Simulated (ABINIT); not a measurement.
# K2S (Fm-3m): G0W0 in ABINIT against the plane-wave cutoff

Wanted: the cheapest plane-wave cutoff that holds the gap of K2S (Fm-3m).

Main program and level: ABINIT 10.8.3; PBE and many-body steps on it, plane waves.

## Step 1: Starting point

Symmetry: Fm-3m, No. 225, cubic system. Conventional cell: a = 7.391 Å, b = 7.391 Å, c = 7.391 Å, α = 90.00°, β = 90.00°, γ = 90.00°. Nearest to K lie 4 S at 3.20 Å. Nearest to S lie 8 K at 3.20 Å. Farther neighbours and most contacts between anions are not listed.

The cell and positions come from the Crystallography Open Database and are kept as given unless a step says otherwise.

## Step 2: Empty states on the mesh, 2×2×2 mesh, 192 bands

This step: ABINIT 10.8.3; DFT, PBE, plane waves, norm-conserving pseudopotentials.

The sums over transitions need many empty states on a uniform mesh; this step solves for them.

The input, run.abi:

```
acell 3*1.0 Angstrom
rprim 
  -0.000000000000 3.695500000000 3.695500000000
  3.695500000000 -0.000000000000 3.695500000000
  3.695500000000 3.695500000000 -0.000000000000
ntypat 2
znucl 19 16
natom 3
typat 1 1 2
xred 
  0.250000000000 0.250000000000 0.250000000000
  0.750000000000 0.750000000000 0.750000000000
  0.000000000000 0.000000000000 0.000000000000
pp_dirpath "pseudos"
pseudos "K.upf, S.upf"
ecut 33
ngkpt 2 2 2
nshiftk 1
shiftk 0 0 0
kptopt 1
chksymbreak 0
iscf -2
irdden 1
istwfk *1
nband 192
nbdbuf 16
tolwfr 1e-09
nstep 60
prtvol 0
indata_prefix "in"
outdata_prefix "out"
tmpdata_prefix "tmp"
```

On the command line:

```console
$ OMP_NUM_THREADS=1 mpirun -n 4 abinit run.abi > log
```

Numbers of over 12 decimals in the logs are rounded to 6 here.

What it wrote:

```text
.Version 10.8.3 of ABINIT. v10.8.2 released Aug 2026.

 Symmetries : space group Fm -3 m (#225); Bravais cF (face-center cubic)
[... echo of the input left out ...]
== DATASET  1 ==================================================================
-   mpi_nproc: 4, omp_nthreads: 1 (-1 if OMP is not activated)
-    --> not optimal distribution: autoparal keyword recommended in input file <--

--- !DatasetInfo
iteration_state: {dtset: 1, }
dimensions: {natom: 3, nkpt: 3, mband: 192, nsppol: 1, nspinor: 1, nspden: 1, mpw: 6218, }
cutoff_energies: {ecut:  33.0, pawecutdg:  -1.0, }
[...]
2.81876    2.84835    2.84835    2.84835    2.87367    2.87367    2.87367    2.88379
   2.88379    2.93826    2.93826    2.93941    2.93941    2.93941    3.04714    3.05226
 prteigrs : prtvol=0 or 1, do not print more k-points.

== END DATASET(S) ==============================================================
================================================================================

 -outvars: echo values of variables after computation  --------
            nband         192
             nkpt           3
          spgroup         225
 [... the other variables as echoed above ...]

 Calculation completed.
```

The job ended after 45 s (4 MPI ranks of Arm Neoverse V2, shared host; peak memory 0.39 GiB).

This step gave:

```yaml
gap: 2.395 eV
k_of_the_valence_top: 0.5, 0.5, 0
k_of_the_conduction_bottom: 0, 0, 0
least_direct_gap: 2.597 eV
k_points_computed: 3
lowest_point_of_the_top_converged_band_above_the_valence_top: 73.9178 eV
```

On this mesh the gap is 2.395 eV.

The density comes from a self-consistent run that is not shown.

## Step 3: Empty states on the mesh, 2×2×2 mesh, 57 bands

Edit run.abi of step 2 so:

```diff
@@ -15,3 +15,3 @@
 pseudos "K.upf, S.upf"
-ecut 33
+ecut 20
 ngkpt 2 2 2
@@ -24,4 +24,4 @@
 istwfk *1
-nband 192
-nbdbuf 16
+nband 57
+nbdbuf 4
 tolwfr 1e-09
```

What it wrote:

```text
.Version 10.8.3 of ABINIT. v10.8.2 released Aug 2026.

 Symmetries : space group Fm -3 m (#225); Bravais cF (face-center cubic)
[... echo of the input left out ...]
== DATASET  1 ==================================================================
-   mpi_nproc: 4, omp_nthreads: 1 (-1 if OMP is not activated)
-    --> not optimal distribution: autoparal keyword recommended in input file <--

--- !DatasetInfo
iteration_state: {dtset: 1, }
dimensions: {natom: 3, nkpt: 3, mband: 57, nsppol: 1, nspinor: 1, nspden: 1, mpw: 2914, }
cutoff_energies: {ecut:  20.0, pawecutdg:  -1.0, }
[...]
0.75417    0.75417    0.88172    0.88172    0.92063    0.97877    0.97877    1.02776
   1.02776    1.02776    1.03587    1.03587    1.03587    1.04276    1.04276    1.04276
   1.07558
 prteigrs : prtvol=0 or 1, do not print more k-points.

== END DATASET(S) ==============================================================
================================================================================

 -outvars: echo values of variables after computation  --------
            nband          57
             nkpt           3
          spgroup         225
 [... the other variables as echoed above ...]

 Calculation completed.
```

The job ended after 5.6 s (4 MPI ranks; peak memory 0.26 GiB; 22 s of CPU time).

Numbers from this step:

```yaml
gap: 2.404 eV
k_of_the_valence_top: 0.5, 0.5, 0
k_of_the_conduction_bottom: 0, 0, 0
least_direct_gap: 2.603 eV
k_points_computed: 3
lowest_point_of_the_top_converged_band_above_the_valence_top: 26.50 eV
```

On this mesh the gap is 2.404 eV.

## Step 4: Empty states on the mesh, 2×2×2 mesh, 57 bands

Edit run.abi of step 3 so:

```diff
@@ -15,3 +15,3 @@
 pseudos "K.upf, S.upf"
-ecut 20
+ecut 26
 ngkpt 2 2 2
```

What it wrote:

```text
.Version 10.8.3 of ABINIT. v10.8.2 released Aug 2026.

 Symmetries : space group Fm -3 m (#225); Bravais cF (face-center cubic)
[... echo of the input left out ...]
== DATASET  1 ==================================================================
-   mpi_nproc: 4, omp_nthreads: 1 (-1 if OMP is not activated)
-    --> not optimal distribution: autoparal keyword recommended in input file <--

--- !DatasetInfo
iteration_state: {dtset: 1, }
dimensions: {natom: 3, nkpt: 3, mband: 57, nsppol: 1, nspinor: 1, nspden: 1, mpw: 4338, }
cutoff_energies: {ecut:  26.0, pawecutdg:  -1.0, }
[...]
0.75416    0.75416    0.87601    0.87601    0.92004    0.97217    0.97217    1.02633
   1.02633    1.02633    1.03590    1.03590    1.03590    1.04280    1.04280    1.04280
   1.07311
 prteigrs : prtvol=0 or 1, do not print more k-points.

== END DATASET(S) ==============================================================
================================================================================

 -outvars: echo values of variables after computation  --------
            nband          57
             nkpt           3
          spgroup         225
 [... the other variables as echoed above ...]

 Calculation completed.
```

Elapsed: 7.2 s, on 4 MPI ranks; peak memory 0.28 GiB; 28 s of CPU time.

Numbers from this step:

```yaml
gap: 2.396 eV
k_of_the_valence_top: 0.5, 0.5, 0
k_of_the_conduction_bottom: 0, 0, 0
least_direct_gap: 2.598 eV
k_points_computed: 3
lowest_point_of_the_top_converged_band_above_the_valence_top: 26.51 eV
```

On this mesh the gap is 2.396 eV.

## Step 5: Empty states on the mesh, 2×2×2 mesh, 57 bands

Edit run.abi of step 4 so:

```diff
@@ -15,3 +15,3 @@
 pseudos "K.upf, S.upf"
-ecut 26
+ecut 41
 ngkpt 2 2 2
```

What it wrote:

```text
.Version 10.8.3 of ABINIT. v10.8.2 released Aug 2026.

 Symmetries : space group Fm -3 m (#225); Bravais cF (face-center cubic)
[... echo of the input left out ...]
== DATASET  1 ==================================================================
-   mpi_nproc: 4, omp_nthreads: 1 (-1 if OMP is not activated)
-    --> not optimal distribution: autoparal keyword recommended in input file <--

--- !DatasetInfo
iteration_state: {dtset: 1, }
dimensions: {natom: 3, nkpt: 3, mband: 57, nsppol: 1, nspinor: 1, nspden: 1, mpw: 8609, }
cutoff_energies: {ecut:  41.0, pawecutdg:  -1.0, }
[...]
0.75415    0.75415    0.87484    0.87484    0.91997    0.97090    0.97090    1.02601
   1.02601    1.02601    1.03588    1.03588    1.03588    1.04279    1.04279    1.04279
   1.07460
 prteigrs : prtvol=0 or 1, do not print more k-points.

== END DATASET(S) ==============================================================
================================================================================

 -outvars: echo values of variables after computation  --------
            nband          57
             nkpt           3
          spgroup         225
 [... the other variables as echoed above ...]

 Calculation completed.
```

It took 13 s on 4 MPI ranks; peak memory 0.35 GiB; 53 s of CPU time.

Numbers from this step:

```
gap                                                           : 2.395 eV
k of the valence top                                          : 0.5, 0.5, 0
k of the conduction bottom                                    : 0, 0, 0
least direct gap                                              : 2.597 eV
k points computed                                             : 3
lowest point of the top converged band, above the valence top : 26.51 eV
```

On this mesh the gap is 2.395 eV.

## Step 6: Screening, 2×2×2 mesh, 53 bands, screening to 106.1 eV

The RPA dielectric matrix is built and inverted for each q.

This step: RPA screening on PBE, plane waves, norm-conserving pseudopotentials.

Edit run.abi of step 5 so:

```diff
@@ -15,3 +15,3 @@
 pseudos "K.upf, S.upf"
-ecut 41
+ecut 20
 ngkpt 2 2 2
@@ -21,10 +21,11 @@
 chksymbreak 0
-iscf -2
-irdden 1
 istwfk *1
-nband 57
-nbdbuf 4
-tolwfr 1e-09
-nstep 60
-prtvol 0
+occopt 1
+irdwfk 1
+optdriver 3
+nband 53
+ecuteps 3.9
+inclvkb 2
+awtr 1
+symchi 1
 indata_prefix "in"
```

What it wrote:

```text
.Version 10.8.3 of ABINIT. v10.8.2 released Aug 2026.

 Symmetries : space group Fm -3 m (#225); Bravais cF (face-center cubic)
[... echo of the input left out ...]
== DATASET  1 ==================================================================
-   mpi_nproc: 4, omp_nthreads: 1 (-1 if OMP is not activated)

--- !DatasetInfo
iteration_state: {dtset: 1, }
dimensions: {natom: 3, nkpt: 3, mband: 53, nsppol: 1, nspinor: 1, nspden: 1, mpw: 2914, }
cutoff_energies: {ecut:  20.0, pawecutdg:  -1.0, }
electrons: {nelect:   2.40000000E+01, charge:   0.00000000E+00, occopt:   1.00000000E+00, tsmear:   1.00000000E-02, }

 SCREENING: Calculation of the susceptibility and dielectric matrices

 Based on a program developped by R.W. Godby, V. Olevano, G. Onida, and L. Reining.
 Incorporated in ABINIT by V. Olevano, G.-M. Rignanese, and M. Torrent.
.Using double precision arithmetic ; gwpc =  8

[... cell and pseudopotentials left out ...]
--------------------------------------------------------------------------------

 ==== K-mesh for the wavefunctions ====
 Number of points in the irreducible wedge :     3
[... list of points left out ...]
 Together with 48 symmetry operations and time-reversal symmetry
 yields     8 points in the full Brillouin Zone.

 ==== Q-mesh for the screening function ====
 Number of points in the irreducible wedge :     3
[... list of points left out ...]
 Together with 48 symmetry operations and time-reversal symmetry
 yields     8 points in the full Brillouin Zone.

 setmesh: FFT mesh size selected  =    30x   30x   30
          total number of points  =        27000

 vcoul_init : cutoff-mode = AUXILIARY_FUNCTION
 q-points for optical limit:   1
     1)      0.000010    0.000020    0.000030

- screening: taking advantage of time-reversal symmetry
- Maximum band index for partially occupied states nbvw = 12
- Remaining bands to be divided among processors   nbcw = 41
- Number of bands treated by each node ~10

 Number of electrons calculated from density =   24.0000; Expected =   24.0000
 average of density, n =  0.035234
 r_s =    1.8923
 omega_plasma =   18.1067 [eV]

 calculating chi0 at frequencies [eV] :
  1    0.000000E+00    0.000000E+00
  2    0.000000E+00    1.810665E+01

--------------------------------------------------------------------------------
  q-point number  1        q = ( 0.000000, 0.000000, 0.000000) [r.l.u.]
--------------------------------------------------------------------------------
[... chi0 elements left out ...]
 For q-point:  0.000010 0.000020 0.000030
  dielectric constant =   3.4858
  dielectric constant without local fields =   4.2640

  Average fulfillment of the sum rule on Im[epsilon] for q-point    1 :     49.02  [%]
[... wings left out ...]
  q-point number  2        q = ( 0.500000, 0.000000, 0.000000) [r.l.u.]
--------------------------------------------------------------------------------
[... chi0 elements left out ...]
  Average fulfillment of the sum rule on Im[epsilon] for q-point    2 :     58.94  [%]

 [... 1 further q-points ...]
```

Wall time 3.1 s (4 MPI ranks); peak memory 0.25 GiB; 12 s of CPU time.

This step gave:

- ε∞ with local fields, on this mesh, along the program's q direction: 3.486
- the same without local fields: 4.264
- plasma frequency: 18.11 eV
- plane waves in the screening matrix: 259

Local fields lower ε∞ by 18 %. On a Γ-centred mesh this coarse the value itself is usually too large, while a short band sum pulls it down.

## Step 7: 20 Ha

This step: G0W0 on PBE, plane waves, norm-conserving pseudopotentials.

Edit run.abi of step 6 so:

```diff
@@ -24,8 +24,17 @@
 irdwfk 1
-optdriver 3
+optdriver 4
 nband 53
+gwcalctyp 0
+ecutsigx 20
+symsigma 1
+nkptgw 2
+kptgw 
+  0.5000000000 0.5000000000 0.0000000000
+  0.0000000000 0.0000000000 0.0000000000
+bdgw 
+  11 14
+  10 15
 ecuteps 3.9
-inclvkb 2
-awtr 1
-symchi 1
+irdscr 1
+ppmodel 1
 indata_prefix "in"
```

What it wrote:

```text
.Version 10.8.3 of ABINIT. v10.8.2 released Aug 2026.

 Symmetries : space group Fm -3 m (#225); Bravais cF (face-center cubic)
[... echo of the input left out ...]
== DATASET  1 ==================================================================
-   mpi_nproc: 4, omp_nthreads: 1 (-1 if OMP is not activated)

--- !DatasetInfo
iteration_state: {dtset: 1, }
dimensions: {natom: 3, nkpt: 3, mband: 53, nsppol: 1, nspinor: 1, nspden: 1, mpw: 2914, }
cutoff_energies: {ecut:  20.0, pawecutdg:  -1.0, }
electrons: {nelect:   2.40000000E+01, charge:   0.00000000E+00, occopt:   1.00000000E+00, tsmear:   1.00000000E-02, }

 SIGMA: Calculation of the GW corrections

 Based on a program developped by R.W. Godby, V. Olevano, G. Onida, and L. Reining.
 Incorporated in ABINIT by V. Olevano, G.-M. Rignanese, and M. Torrent.
.Using double precision arithmetic ; gwpc =  8

[... cell and pseudopotentials left out ...]
--------------------------------------------------------------------------------

 ==== K-mesh for the wavefunctions ====
 Number of points in the irreducible wedge :     3
[... list of points left out ...]
 Together with 48 symmetry operations and time-reversal symmetry
 yields     8 points in the full Brillouin Zone.

 ==== Q-mesh for screening function ====
 Number of points in the irreducible wedge :     3
[... list of points left out ...]
 Together with 48 symmetry operations and time-reversal symmetry
 yields     8 points in the full Brillouin Zone.

 vcoul_init : cutoff-mode = AUXILIARY_FUNCTION
 q-points for optical limit:   1
     1)      0.000010    0.000020    0.000030
 setmesh: FFT mesh size selected  =    40x   40x   40
          total number of points  =        64000

 Number of electrons calculated from density =   24.0000; Expected =   24.0000
 average of density, n =  0.035234
 r_s =    1.8923
 omega_plasma =   18.1067 [eV]

 === KS Band Gaps ===
  >>>> For spin  1
   Minimum direct gap =   2.6029 [eV], located at k-point      :   0.0000  0.0000  0.0000
   Fundamental gap    =   2.4040 [eV], Top of valence bands at :   0.5000  0.5000  0.0000
                                       Bottom of conduction at :   0.0000  0.0000  0.0000
 SIGMA fundamental parameters:
 PLASMON POLE MODEL  1
 number of plane-waves for SigmaX                 2891
 number of plane-waves for SigmaC and W            259
 number of plane-waves for wavefunctions          2891
 number of bands                                    53
 number of independent spin polarizations            1
 number of spinorial components                      1
 number of k-points in IBZ                           3
 number of q-points in IBZ                           3
 number of symmetry operations                      48
 number of k-points in BZ                            8
 number of q-points in BZ                            8
 number of frequencies for dSigma/dE                 9
 frequency step for dSigma/dE [eV]                0.25
 number of omega for Sigma on real axis              0
 max omega for Sigma on real axis  [eV]           0.00
 zcut for avoiding poles [eV]                     0.10

 EPSILON^-1 parameters (SCR file):
 dimension of the eps^-1 matrix on file            259
 dimension of the eps^-1 matrix used               259
 number of plane-waves for wavefunctions          2891
 number of bands                                    53
 number of q-points in IBZ                           3
 number of frequencies                               2
 number of real frequencies                          1
 number of imag frequencies                          1

 matrix elements of self-energy operator (all in [eV])

 Perturbative Calculation

--- !SelfEnergy_ee
iteration_state: {dtset: 1, }
kpoint     : [   0.500,    0.500,    0.000, ]
spin       : 1
KS_gap     :    3.520
QP_gap     :    4.762
Delta_QP_KS:    1.242
data: !SigmaeeData |
     Band     E0 <VxcDFT>   SigX SigC(E0)      Z dSigC/dE  Sig(E)    E-E0       E
       11   1.687 -12.038 -15.036   2.257   0.789  -0.268 -12.623  -0.585   1.102
       12   1.687 -12.038 -15.036   2.257   0.789  -0.268 -12.623  -0.585   1.102
       13   5.207  -5.851  -2.482  -2.593   0.847  -0.181  -5.194   0.657   5.865
       14   7.026  -8.372  -3.778  -2.719   0.839  -0.192  -6.798   1.573   8.599

--- !SelfEnergy_ee
iteration_state: {dtset: 1, }
kpoint     : [   0.000,    0.000,    0.000, ]
spin       : 1
KS_gap     :    2.603
QP_gap     :    3.844
Delta_QP_KS:    1.241
data: !SigmaeeData |
     Band     E0 <VxcDFT>   SigX SigC(E0)      Z dSigC/dE  Sig(E)    E-E0       E
       10   1.488 -11.636 -14.600   2.230   0.789  -0.267 -12.215  -0.579   0.910
       11   1.488 -11.636 -14.600   2.230   0.789  -0.267 -12.215  -0.579   0.910
       12   1.488 -11.636 -14.600   2.230   0.789  -0.267 -12.215  -0.579   0.910
       13   4.091  -6.251  -2.793  -2.672   0.843  -0.186  -5.588   0.663   4.754
       14   7.207  -8.851  -3.990  -2.655   0.839  -0.192  -7.001   1.850   9.057
       15   7.207  -8.851  -3.990  -2.655   0.839  -0.192  -7.001   1.850   9.057

== END DATASET(S) ==============================================================
================================================================================

 -outvars: echo values of variables after computation  --------
           etotal      0.0000000000E+00
            nband          53
             nkpt           3
          spgroup         225
 [... the other variables as echoed above ...]

 Calculation completed.
```

Wall time 3.6 s (4 MPI ranks); peak memory 0.47 GiB.

This step gave:

- G0W0 gap on the points computed: 3.652 eV
- starting gap on the mesh: 2.404 eV
- k of the valence top: 0.5, 0.5, 0
- k of the conduction bottom: 0, 0, 0
- Z at the valence top: 0.789
- Z at the conduction bottom: 0.843
- least direct G0W0 gap on the computed points: 3.844 eV

[end of part 1 of 2]

[Paths, hosts, dates, memory and timing lines, banners, echoed tables and standing remarks are left out of the program output.]

[Logs are printed without paths, hosts, clocks, repeated set-up lines and the standing remarks that a program may print on its own settings, such as how far it seeks lower states.]

[Runs of the session that timed out or met a known fault of the program may be left out.]

[Hosts, paths, dates, database ids (printed as entryN), source tags and the programs' standing remarks are cut or masked in the printed files.]

[G0W0 gaps are taken among the corrected bands and points alone; a level outside them can change the order at an edge.]

[Where the unnamed code stands beside ABINIT at settings called matched, ABINIT's density can come from a denser mesh and the files from another edition; pairs whose starting gaps differed by over 0.03 eV were left out, so agreement reads better than it is.]
